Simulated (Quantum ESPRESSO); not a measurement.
# KZnF3 (Pm-3m): the K K absorption edge, part 2 of 2

What does one-electron theory with a core hole give for the K K edge of KZnF3 (Pm-3m)?

Quantum ESPRESSO 7.5; X-ray absorption near-edge structure, plane-wave PAW PBE, one-electron final states by a Lanczos continued fraction.

So far. Step 8 (Spectrum with FCH, K atom 2): The hole costs E(hole) − E(ground) = 3615.23 eV, and the lowest empty level of the hole cell lies at 8.31 eV, which puts the zero at 3623.54 eV. One term is added: -19.86 eV, since the hole is spin-paired here and a spin-polarised one costs that much less in the free atom (computed apart). The photon energy is then 3603.68 eV. The tabulated edge of the element is 3608.4 eV.

**15. Spectrum with HCH, K atom 2 (continued)**

| E (eV) | first run | this run |
| --- | --- | --- |
| -2.0 | 0.03 | 0.02 |
| -1.0 | 0.04 | 0.03 |
| 0.0 | 0.05 | 0.04 |
| 1.0 | 0.10 | 0.08 |
| 2.0 | 0.24 | 0.17 |
| 3.0 | 0.30 | 0.31 |
| 4.0 | 0.36 | 0.30 |
| 5.0 | 0.57 | 0.41 |
| 6.0 | 1.87 | 1.02 |
| 7.0 | 1.98 | 1.32 |
| 8.0 | 1.51 | 1.30 |
| 9.0 | 1.85 | 1.52 |
| 10.0 | 2.59 | 2.18 |
| 11.0 | 1.93 | 2.79 |
| 12.0 | 1.66 | 2.18 |
| 13.0 | 1.21 | 1.80 |
| 14.0 | 0.43 | 0.63 |
| 15.0 | 0.28 | 0.34 |
| 16.0 | 0.44 | 0.42 |
| 17.0 | 0.61 | 0.75 |
| 18.0 | 0.90 | 1.08 |
| 19.0 | 0.83 | 0.95 |
| 20.0 | 0.70 | 0.74 |
| 21.0 | 0.72 | 0.62 |
| 22.0 | 0.66 | 0.59 |
| 23.0 | 0.95 | 0.79 |
| 24.0 | 1.04 | 1.05 |
| 25.0 | 0.96 | 0.98 |
| 26.0 | 1.02 | 1.05 |
| 27.0 | 0.73 | 0.78 |
| 28.0 | 0.52 | 0.51 |
| 29.0 | 0.55 | 0.41 |
| 30.0 | 0.76 | 0.58 |
| 31.0 | 1.07 | 0.83 |
| 32.0 | 1.78 | 1.20 |

Against the first run the r.m.s. difference is 28 %. The highest intensity below 24 eV goes from 10.2 eV (2.74) to 10.7 eV (2.92).

**16. Cell without a hole, the energy reference**

The cell changes for the next run, so it gets a reference energy of its own.

scf.in

```
&control
   calculation='scf', prefix='x', pseudo_dir='../pp', outdir='tmp', tprnfor=.true.
/
&system
   ibrav=0, nat=5, ntyp=3, nbnd=25
   ecutwfc=49, ecutrho=350
   occupations='fixed'
/
&electrons
   conv_thr=5.0e-08, electron_maxstep=120
   mixing_beta=0.5
/
ATOMIC_SPECIES
Zn 1.0 Zn.pbe-dn-kjpaw.UPF
K 1.0 K.pbe-spn-kjpaw.UPF
F 1.0 F.pbe-n-kjpaw.UPF
CELL_PARAMETERS angstrom
  4.05000000 0.00000000 0.00000000
  0.00000000 4.05000000 0.00000000
  0.00000000 0.00000000 4.05000000
ATOMIC_POSITIONS crystal
Zn   0.50000000 0.50000000 0.50000000
K    0.00000000 0.00000000 0.00000000
F    0.50000000 0.00000000 0.50000000
F    0.00000000 0.50000000 0.50000000
F    0.50000000 0.50000000 0.00000000
K_POINTS automatic
5 5 5 0 0 0
```

The run is started by

```
> OMP_NUM_THREADS=1 mpirun --oversubscribe --bind-to none -np 4 pw.x -nk 4 -in scf.in > scf.out
```

The job ended after 7.2 s (4 MPI ranks of Intel Xeon 6975P-C (Granite Rapids), shared host; peak memory 0.12 GiB; 26 s of CPU time).

**17. Cell with FCH, K atom 2**

A smaller cell brings the holes closer; here they are 4.0 Å apart.

Changed against the first core-hole run: supercell atoms from 10 to 5.

Changes to scf.in since step 16:

```diff
@@ -7,2 +7,3 @@
    occupations='fixed'
+   tot_charge=1
 /
@@ -14,3 +15,3 @@
 Zn 1.0 Zn.pbe-dn-kjpaw.UPF
-K 1.0 K.pbe-spn-kjpaw.UPF
+K0 1.0 K.pbe-spn-kjpaw-1sch.UPF
 F 1.0 F.pbe-n-kjpaw.UPF
@@ -22,3 +23,3 @@
 Zn   0.50000000 0.50000000 0.50000000
-K    0.00000000 0.00000000 0.00000000
+K0   0.00000000 0.00000000 0.00000000
 F    0.50000000 0.00000000 0.50000000
```

Elapsed: 8 s, on 4 MPI ranks; peak memory 0.12 GiB.

**18. Spectrum with FCH, K atom 2**

Changed against the first core-hole run: supercell atoms from 10 to 5.

xspectra.in

```
&input_xspectra
   calculation='xanes_dipole', edge='K'
   prefix='x', outdir='tmp', xiabs=2, xe0=6.9728
   xonly_plot=.false., x_save_file='xanes.sav'
   xniter=3000, xcheck_conv=20, xerror=0.005
   xcoordcrys=.false., xepsilon(1)=1, xepsilon(2)=0, xepsilon(3)=0
/
&plot
   xnepoint=413, xemin=-10, xemax=45, terminator=.true., cut_occ_states=.true.
   xgamma=0.4
/
&pseudos
   filecore='../K.wfc'
/
&cut_occ
   cut_desmooth=0.1, cut_stepl=0.05, cut_stepu=0.05, cut_ierror=1e-5
/
6 6 6 0 0 0
```

The run is started by

```
> OMP_NUM_THREADS=1 mpirun --oversubscribe --bind-to none -np 4 xspectra.x -nk 4 -in xspectra.in > xspectra.out
```

Wall time 18 s (4 MPI ranks); peak memory 0.11 GiB; 70 s of CPU time.

These settings depart from the first run's and aren't meant as converged.

Against the first run the r.m.s. difference is 33 %. The highest intensity below 24 eV goes from 10.2 eV (2.74) to 9.8 eV (3.10).

| E (eV) | first run | this run |
| --- | --- | --- |
| -2.0 | 0.03 | 0.03 |
| -0.5 | 0.04 | 0.04 |
| 1.0 | 0.10 | 0.09 |
| 2.5 | 0.32 | 0.34 |
| 4.0 | 0.36 | 0.31 |
| 5.5 | 0.96 | 0.50 |
| 7.0 | 1.98 | 1.57 |
| 8.5 | 1.81 | 1.91 |
| 10.0 | 2.59 | 3.08 |
| 11.5 | 1.52 | 1.87 |
| 13.0 | 1.21 | 0.56 |
| 14.5 | 0.31 | 0.36 |
| 16.0 | 0.44 | 0.76 |
| 17.5 | 0.80 | 1.22 |
| 19.0 | 0.83 | 0.80 |
| 20.5 | 0.63 | 0.66 |
| 22.0 | 0.66 | 0.88 |
| 23.5 | 1.01 | 0.95 |
| 25.0 | 0.96 | 0.69 |
| 26.5 | 0.86 | 0.51 |
| 28.0 | 0.52 | 0.68 |
| 29.5 | 0.66 | 0.69 |
| 31.0 | 1.07 | 1.33 |

**19. With and without the hole**

Both curves are counted from their own zero, so only the shift of weight within the empty states shows.

| E (eV) | no hole | FCH |
| --- | --- | --- |
| -2.0 | 0.02 | 0.03 |
| -1.0 | 0.03 | 0.04 |
| 0.0 | 0.04 | 0.05 |
| 1.0 | 0.07 | 0.10 |
| 2.0 | 0.15 | 0.24 |
| 3.0 | 0.26 | 0.30 |
| 4.0 | 0.23 | 0.36 |
| 5.0 | 0.39 | 0.57 |
| 6.0 | 0.70 | 1.87 |
| 7.0 | 0.82 | 1.98 |
| 8.0 | 0.97 | 1.51 |
| 9.0 | 1.17 | 1.85 |
| 10.0 | 1.38 | 2.59 |
| 11.0 | 2.58 | 1.93 |
| 12.0 | 2.81 | 1.66 |
| 13.0 | 2.74 | 1.21 |
| 14.0 | 1.11 | 0.43 |
| 15.0 | 0.49 | 0.28 |
| 16.0 | 0.42 | 0.44 |
| 17.0 | 0.68 | 0.61 |
| 18.0 | 1.13 | 0.90 |
| 19.0 | 1.17 | 0.83 |
| 20.0 | 0.78 | 0.70 |
| 21.0 | 0.65 | 0.72 |
| 22.0 | 0.65 | 0.66 |
| 23.0 | 0.61 | 0.95 |
| 24.0 | 0.95 | 1.04 |
| 25.0 | 1.20 | 0.96 |
| 26.0 | 0.92 | 1.02 |
| 27.0 | 0.85 | 0.73 |
| 28.0 | 0.61 | 0.52 |
| 29.0 | 0.41 | 0.55 |
| 30.0 | 0.44 | 0.76 |
| 31.0 | 0.54 | 1.07 |
| 32.0 | 0.85 | 1.78 |

With each curve scaled to its own mean, the area from −2 to 6 eV with the hole is 2.5 against 1.5, and the centre of weight from −1 to 20 eV moves by -1.6 eV: the hole pulls the absorber's empty states down.

**20. Summary of results**

```
absorber and edge                               : K K, atom 2 of the ground-state input (counted from 1)
surroundings                                    : 12 F at 2.86 Å (cuboctahedral, site symmetry m-3m)
highest intensity below 24 eV                   : 10.2 eV above the zero, height 2.74
photon energy of the zero, with the added terms : 3603.7 eV (raw 3623.5 eV; uncertain by a few eV)
```

The K K edge of atom 2, with 12 F at 2.86 Å (cuboctahedral, site symmetry m-3m), has its highest intensity of the first 24 eV at 10.2 eV above the zero, near 3614 eV in photon energy (uncertain by a few eV), 2.7 times the mean level of the first 20 eV (Lorentzian half width 0.4 eV). With each curve scaled to its own mean, the area from −2 to 6 eV with the hole is 2.5 against 1.5, and the centre of weight from −1 to 20 eV moves by -1.6 eV: the hole pulls the absorber's empty states down. Changing the core hole to XCH alters the shape by 41 % r.m.s., so the choice matters here. Changing the core hole from full to half alters the shape by 28 % r.m.s., so the choice matters here. A cell with holes 4.0 Å apart changes the curve by 33 % r.m.s. (33 % after the best shift). The holes are only 5.7 Å apart, so the shape is probably not converged with cell size; no larger cell was run here. The structure is a published determination, not relaxed.

[Logs are printed without paths, hosts, clocks, repeated set-up lines and the standing remarks that a program may print on its own settings, such as how far it seeks lower states.]

[Hosts, paths, dates, database ids (printed as entryN), source tags and the programs' standing remarks are cut or masked in the printed files.]

[Lists of maxima count a maximum above −3 eV only where it reaches 4 % of the highest in the window and stands out from its surroundings by 2 % of it (1.5 % where it reaches 55 %); shoulders and weaker maxima are passed over, and of the rest the first, up to two pre-edge ones and the few strongest are named.]
